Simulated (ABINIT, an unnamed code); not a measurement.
# How the form of the self-energy moves the gap of Li2O (Fm-3m), part 2 of 2

How much does the gap of Li2O (Fm-3m) depend on the approximation to the self-energy?

ABINIT 10.8.3.22 (patched build); LDA and many-body steps on it, plane waves. Known limits of the many-body steps: not at the basis limit; coarse k mesh.

So far. Step 5 (G0W0, Hybertsen-Louie plasmon pole): Against G0W0 in ABINIT (4×4×4 mesh, 35 bands, screening to 141.5 eV, Godby-Needs plasmon pole), the gap moves by +0.265 eV. Step 6 (G0W0, von der Linden-Horsch plasmon pole): Against G0W0 in ABINIT (4×4×4 mesh, 35 bands, screening to 141.5 eV, Godby-Needs plasmon pole), the gap moves by +0.027 eV.

## Step 7: One-shot COHSEX

This step: one-shot COHSEX on LDA, plane waves, norm-conserving pseudopotentials.

Contents of run.abi:

```
acell 3*1.0 Angstrom
rprim 
  -0.000000000000 2.305000000000 2.305000000000
  2.305000000000 0.000000000000 2.305000000000
  2.305000000000 2.305000000000 -0.000000000000
ntypat 2
znucl 3 8
natom 3
typat 1 1 2
xred 
  0.250000000000 0.250000000000 0.250000000000
  0.750000000000 0.750000000000 0.750000000000
  0.000000000000 0.000000000000 0.000000000000
pp_dirpath "pseudos"
pseudos "Li.upf, O.upf"
ecut 36
ngkpt 4 4 4
nshiftk 1
shiftk 0 0 0
kptopt 1
chksymbreak 0
istwfk *1
occopt 1
irdwfk 1
optdriver 4
nband 35
gwcalctyp 7
ecutsigx 36
symsigma 1
nkptgw 2
kptgw 
  0.0000000000 0.0000000000 0.0000000000
  0.5000000000 0.5000000000 0.0000000000
bdgw 
  4 10
  5 9
ecuteps 5.2
irdscr 1
indata_prefix "in"
outdata_prefix "out"
tmpdata_prefix "tmp"
```

Launch:

```bash
$ abinit run.abi > log
```

Numbers of over 12 decimals in the logs are rounded to 6 here.

The program printed:

```text
.Version 10.8.3.22 of ABINIT. v10.8.2 released Aug 2026.

 Symmetries : space group Fm -3 m (#225); Bravais cF (face-center cubic)
[... echo of the input left out ...]
== DATASET  1 ==================================================================
-   mpi_nproc: 1, omp_nthreads: -1 (-1 if OMP is not activated)

--- !DatasetInfo
iteration_state: {dtset: 1, }
dimensions: {natom: 3, nkpt: 8, mband: 35, nsppol: 1, nspinor: 1, nspden: 1, mpw: 1724, }
cutoff_energies: {ecut:  36.0, pawecutdg:  -1.0, }
[...]
Band     E0 <VxcDFT>   SigX SigC(E0)      Z dSigC/dE  Sig(E)    E-E0       E
[...]
8  13.891 -12.976  -5.959  -5.431   1.000   0.000 -11.390   1.586  15.477
        9  13.891 -12.976  -5.959  -5.431   1.000   0.000 -11.390   1.586  15.477

== END DATASET(S) ==============================================================
================================================================================

 -outvars: echo values of variables after computation  --------
           etotal      0.0000000000E+00
            nband          35
             nkpt           8
          spgroup         225
 [... the other variables as echoed above ...]

 Calculation completed.
```

This step gave:

| Item | Value |
| --- | --- |
| quasiparticle gap on the points computed | 8.879 eV |
| starting gap on the mesh | 4.840 eV |
| k of the valence top | 0, 0, 0 |
| k of the conduction bottom | 0.5, 0.5, 0 |
| least direct quasiparticle gap on the computed points | 9.446 eV |

Against G0W0 in ABINIT (4×4×4 mesh, 35 bands, screening to 141.5 eV, Godby-Needs plasmon pole), the gap moves by +1.621 eV.

## Step 8: One-shot Hartree-Fock

This step: one-shot Hartree-Fock on LDA, plane waves, norm-conserving pseudopotentials.

Changes to run.abi since step 7:

```diff
@@ -25,4 +25,4 @@
 optdriver 4
-nband 35
-gwcalctyp 7
+nband 10
+gwcalctyp 5
 ecutsigx 36
@@ -36,4 +36,4 @@
   5 9
-ecuteps 5.2
-irdscr 1
+ixc_sigma 40
+fftgw 31
 indata_prefix "in"
```

Launch:

```bash
$ abinit run.abi > log
```

The program printed:

```text
.Version 10.8.3.22 of ABINIT. v10.8.2 released Aug 2026.

 Symmetries : space group Fm -3 m (#225); Bravais cF (face-center cubic)
[... echo of the input left out ...]
== DATASET  1 ==================================================================
-   mpi_nproc: 1, omp_nthreads: -1 (-1 if OMP is not activated)

--- !DatasetInfo
iteration_state: {dtset: 1, }
dimensions: {natom: 3, nkpt: 8, mband: 10, nsppol: 1, nspinor: 1, nspden: 1, mpw: 1724, }
cutoff_energies: {ecut:  36.0, pawecutdg:  -1.0, }
[...]
Band     E0 <VxcDFT>   SigX SigC(E0)      Z dSigC/dE  Sig(E)    E-E0       E
[...]
8  13.891 -12.976  -5.959   0.000   1.000   0.000  -5.959   7.017  20.908
        9  13.891 -12.976  -5.959   0.000   1.000   0.000  -5.959   7.017  20.908

== END DATASET(S) ==============================================================
================================================================================

 -outvars: echo values of variables after computation  --------
           etotal      0.0000000000E+00
            nband          10
             nkpt           8
          spgroup         225
 [... the other variables as echoed above ...]

 Calculation completed.
```

Numbers from this step:

```yaml
quasiparticle_gap_on_the_points_computed: 15.29 eV
starting_gap_on_the_mesh: 4.840 eV
k_of_the_valence_top: 0, 0, 0
k_of_the_conduction_bottom: 0.5, 0.5, 0
least_direct_quasiparticle_gap_on_the_computed_points: 15.80 eV
```

Against G0W0 in ABINIT (4×4×4 mesh, 35 bands, screening to 141.5 eV, Godby-Needs plasmon pole), the gap moves by +8.031 eV.

## Step 9: Screening, 4×4×4 mesh, 35 bands, screening to 141.5 eV

This step: RPA screening on LDA, plane waves, norm-conserving pseudopotentials.

Changes to run.abi since step 8:

```diff
@@ -24,16 +24,14 @@
 irdwfk 1
-optdriver 4
-nband 10
-gwcalctyp 5
-ecutsigx 36
-symsigma 1
-nkptgw 2
-kptgw 
-  0.0000000000 0.0000000000 0.0000000000
-  0.5000000000 0.5000000000 0.0000000000
-bdgw 
-  4 10
-  5 9
-ixc_sigma 40
-fftgw 31
+optdriver 3
+nband 35
+ecuteps 5.2
+inclvkb 2
+awtr 1
+symchi 1
+gwcalctyp 2
+nfreqre 16
+freqremax 40 eV
+nfreqim 8
+spmeth 1
+nomegasf 120
 indata_prefix "in"
```

Launch:

```bash
$ abinit run.abi > log
```

The program printed:

```text
.Version 10.8.3.22 of ABINIT. v10.8.2 released Aug 2026.

 Symmetries : space group Fm -3 m (#225); Bravais cF (face-center cubic)
[... echo of the input left out ...]
== DATASET  1 ==================================================================
-   mpi_nproc: 1, omp_nthreads: -1 (-1 if OMP is not activated)

--- !DatasetInfo
iteration_state: {dtset: 1, }
dimensions: {natom: 3, nkpt: 8, mband: 35, nsppol: 1, nspinor: 1, nspden: 1, mpw: 1724, }
cutoff_energies: {ecut:  36.0, pawecutdg:  -1.0, }
electrons: {nelect:   1.20000000E+01, charge:   0.00000000E+00, occopt:   1.00000000E+00, tsmear:   1.00000000E-02, }

 SCREENING: Calculation of the susceptibility and dielectric matrices

 Based on a program developped by R.W. Godby, V. Olevano, G. Onida, and L. Reining.
 Incorporated in ABINIT by V. Olevano, G.-M. Rignanese, and M. Torrent.
.Using double precision arithmetic ; gwpc =  8

[... cell and pseudopotentials left out ...]
--------------------------------------------------------------------------------

 ==== K-mesh for the wavefunctions ====
 Number of points in the irreducible wedge :     8
[... list of points left out ...]
 Together with 48 symmetry operations and time-reversal symmetry
 yields    64 points in the full Brillouin Zone.

 ==== Q-mesh for the screening function ====
 Number of points in the irreducible wedge :     8
[... list of points left out ...]
 Together with 48 symmetry operations and time-reversal symmetry
 yields    64 points in the full Brillouin Zone.

 setmesh: FFT mesh size selected  =    24x   24x   24
          total number of points  =        13824

 vcoul_init : cutoff-mode = AUXILIARY_FUNCTION
 q-points for optical limit:   1
     1)      0.000010    0.000020    0.000030

- screening: taking advantage of time-reversal symmetry
- Maximum band index for partially occupied states nbvw = 6
- Remaining bands to be divided among processors   nbcw = 29
- Number of bands treated by each node ~29

 Number of electrons calculated from density =   12.0000; Expected =   12.0000
 average of density, n =  0.072601
 r_s =    1.4870
 omega_plasma =   25.9912 [eV]

 calculating chi0 at frequencies [eV] :
  1    0.000000E+00    0.000000E+00
  2    2.666667E+00    0.000000E+00
  3    5.333333E+00    0.000000E+00
[...]
23    0.000000E+00    6.619509E+01
 24    0.000000E+00    9.320341E+01

--------------------------------------------------------------------------------
  q-point number  1        q = ( 0.000000, 0.000000, 0.000000) [r.l.u.]
--------------------------------------------------------------------------------
[... chi0 elements left out ...]
  [... further frequencies ...]

 No. of calculated frequencies >  15, stop printing
 For q-point:  0.000010 0.000020 0.000030
  dielectric constant =   2.8369
  dielectric constant without local fields =   3.0884

  Average fulfillment of the sum rule on Im[epsilon] for q-point    1 :     48.61  [%]
[... wings left out ...]
  q-point number  2        q = ( 0.250000, 0.000000, 0.000000) [r.l.u.]
--------------------------------------------------------------------------------
[... chi0 elements left out ...]
  [... further frequencies ...]

 No. of calculated frequencies >  15, stop printing
  Average fulfillment of the sum rule on Im[epsilon] for q-point    2 :     68.05  [%]

 [... 6 further q-points ...]
```

Numbers from this step:

```
ε∞ with local fields, on this mesh, along the program's q direction : 2.837
the same without local fields                                       : 3.088
plasma frequency                                                    : 25.99 eV
plane waves in the screening matrix                                 : 89
```

## Step 10: G0W0, contour deformation

This step: G0W0 on LDA, plane waves, norm-conserving pseudopotentials.

Changes to run.abi since step 9:

```diff
@@ -24,14 +24,16 @@
 irdwfk 1
-optdriver 3
+optdriver 4
 nband 35
+gwcalctyp 2
+ecutsigx 36
+symsigma 1
+nkptgw 2
+kptgw 
+  0.0000000000 0.0000000000 0.0000000000
+  0.5000000000 0.5000000000 0.0000000000
+bdgw 
+  4 10
+  5 9
 ecuteps 5.2
-inclvkb 2
-awtr 1
-symchi 1
-gwcalctyp 2
-nfreqre 16
-freqremax 40 eV
-nfreqim 8
-spmeth 1
-nomegasf 120
+irdscr 1
 indata_prefix "in"
```

Launch:

```bash
$ abinit run.abi > log
```

The program printed:

```text
.Version 10.8.3.22 of ABINIT. v10.8.2 released Aug 2026.

 Symmetries : space group Fm -3 m (#225); Bravais cF (face-center cubic)
[... echo of the input left out ...]
== DATASET  1 ==================================================================
-   mpi_nproc: 1, omp_nthreads: -1 (-1 if OMP is not activated)

--- !DatasetInfo
iteration_state: {dtset: 1, }
dimensions: {natom: 3, nkpt: 8, mband: 35, nsppol: 1, nspinor: 1, nspden: 1, mpw: 1724, }
cutoff_energies: {ecut:  36.0, pawecutdg:  -1.0, }
[...]
Band     E0 <VxcDFT>   SigX SigC(E0)      Z dSigC/dE  Sig(E)    E-E0       E
[...]
9  13.891 -12.976  -5.959  -4.325   0.775  -0.291 -10.890   2.085  15.977
        9   0.000   0.000   0.000  -0.101   0.000   0.000  -0.078  -0.078  -0.078

== END DATASET(S) ==============================================================
================================================================================

 -outvars: echo values of variables after computation  --------
           etotal      0.0000000000E+00
            nband          35
             nkpt           8
          spgroup         225
 [... the other variables as echoed above ...]

 Calculation completed.
```

This step gave:

- G0W0 gap on the points computed: 7.256 eV
- starting gap on the mesh: 4.840 eV
- k of the valence top: 0, 0, 0
- k of the conduction bottom: 0.5, 0.5, 0
- least direct G0W0 gap on the computed points: 7.701 eV

Against G0W0 in ABINIT (4×4×4 mesh, 35 bands, screening to 141.5 eV, Godby-Needs plasmon pole), the gap moves by −0.002 eV.

## Step 11: Side by side

```csv
run,mesh,bands,screening cutoff (eV),DFT gap (eV),gap on the mesh (eV),direct (eV),ε∞ used
"G0W0, Godby-Needs plasmon pole",4×4×4,35,141.5,4.840,7.258,7.714,2.83
"G0W0, Hybertsen-Louie plasmon pole",4×4×4,35,141.5,4.840,7.523,8.009,2.83
"G0W0, von der Linden-Horsch plasmon pole",4×4×4,35,141.5,4.840,7.285,7.839,2.83
one-shot COHSEX,4×4×4,35,141.5,4.840,8.879,9.446,2.83
one-shot Hartree-Fock,4×4×4,-,-,4.840,15.289,15.803,-
"G0W0, contour deformation",4×4×4,35,141.5,4.840,7.256,7.701,2.84
```

## Step 12: Outcome

* G0W0, Godby-Needs plasmon pole: 7.258 eV
* G0W0, Hybertsen-Louie plasmon pole: 7.523 eV
* G0W0, von der Linden-Horsch plasmon pole: 7.285 eV
* one-shot COHSEX: 8.879 eV
* one-shot Hartree-Fock: 15.289 eV
* G0W0, contour deformation: 7.256 eV
* known limits: not at the basis limit; coarse k mesh

**Reading.** G0W0, Hybertsen-Louie plasmon pole: +0.265 eV against G0W0, Godby-Needs plasmon pole. G0W0, von der Linden-Horsch plasmon pole: +0.027 eV against G0W0, Godby-Needs plasmon pole. One-shot COHSEX: +1.621 eV against G0W0, Godby-Needs plasmon pole. One-shot Hartree-Fock: +8.031 eV against G0W0, Godby-Needs plasmon pole. G0W0, contour deformation: −0.002 eV against G0W0, Godby-Needs plasmon pole. Bare exchange alone opens the gap to 15.29 eV; against G0W0, correlation takes back 8.03 eV. Static COHSEX lies above G0W0: it lacks the factor Z and overstates the Coulomb hole of the filled states. Bands and cutoff are finite, so the gap is not at the basis limit. The miss can reach some tenths of an eV and take either sign; the mesh is an error of its own. In the G0W0 runs levels were corrected at 2 k points alone, so a gap called «on the mesh» is the least over those, and an edge elsewhere would be missed. The 4×4×4 mesh is coarse for this cell, which bears on the long-range parts of exchange and screening.

[Paths, hosts, dates, memory and timing lines, banners, echoed tables and standing remarks are left out of the program output.]

[Logs are printed without paths, hosts, clocks, repeated set-up lines and the standing remarks that a program may print on its own settings, such as how far it seeks lower states.]

[Runs of the session that timed out or met a known fault of the program may be left out.]

[Hosts, paths, dates, database ids (printed as entryN), source tags and the programs' standing remarks are cut or masked in the printed files.]

[G0W0 gaps are taken among the corrected bands and points alone; a level outside them can change the order at an edge.]

[Where the unnamed code stands beside ABINIT at settings called matched, ABINIT's density can come from a denser mesh and the files from another edition; pairs whose starting gaps differed by over 0.03 eV were left out, so agreement reads better than it is.]
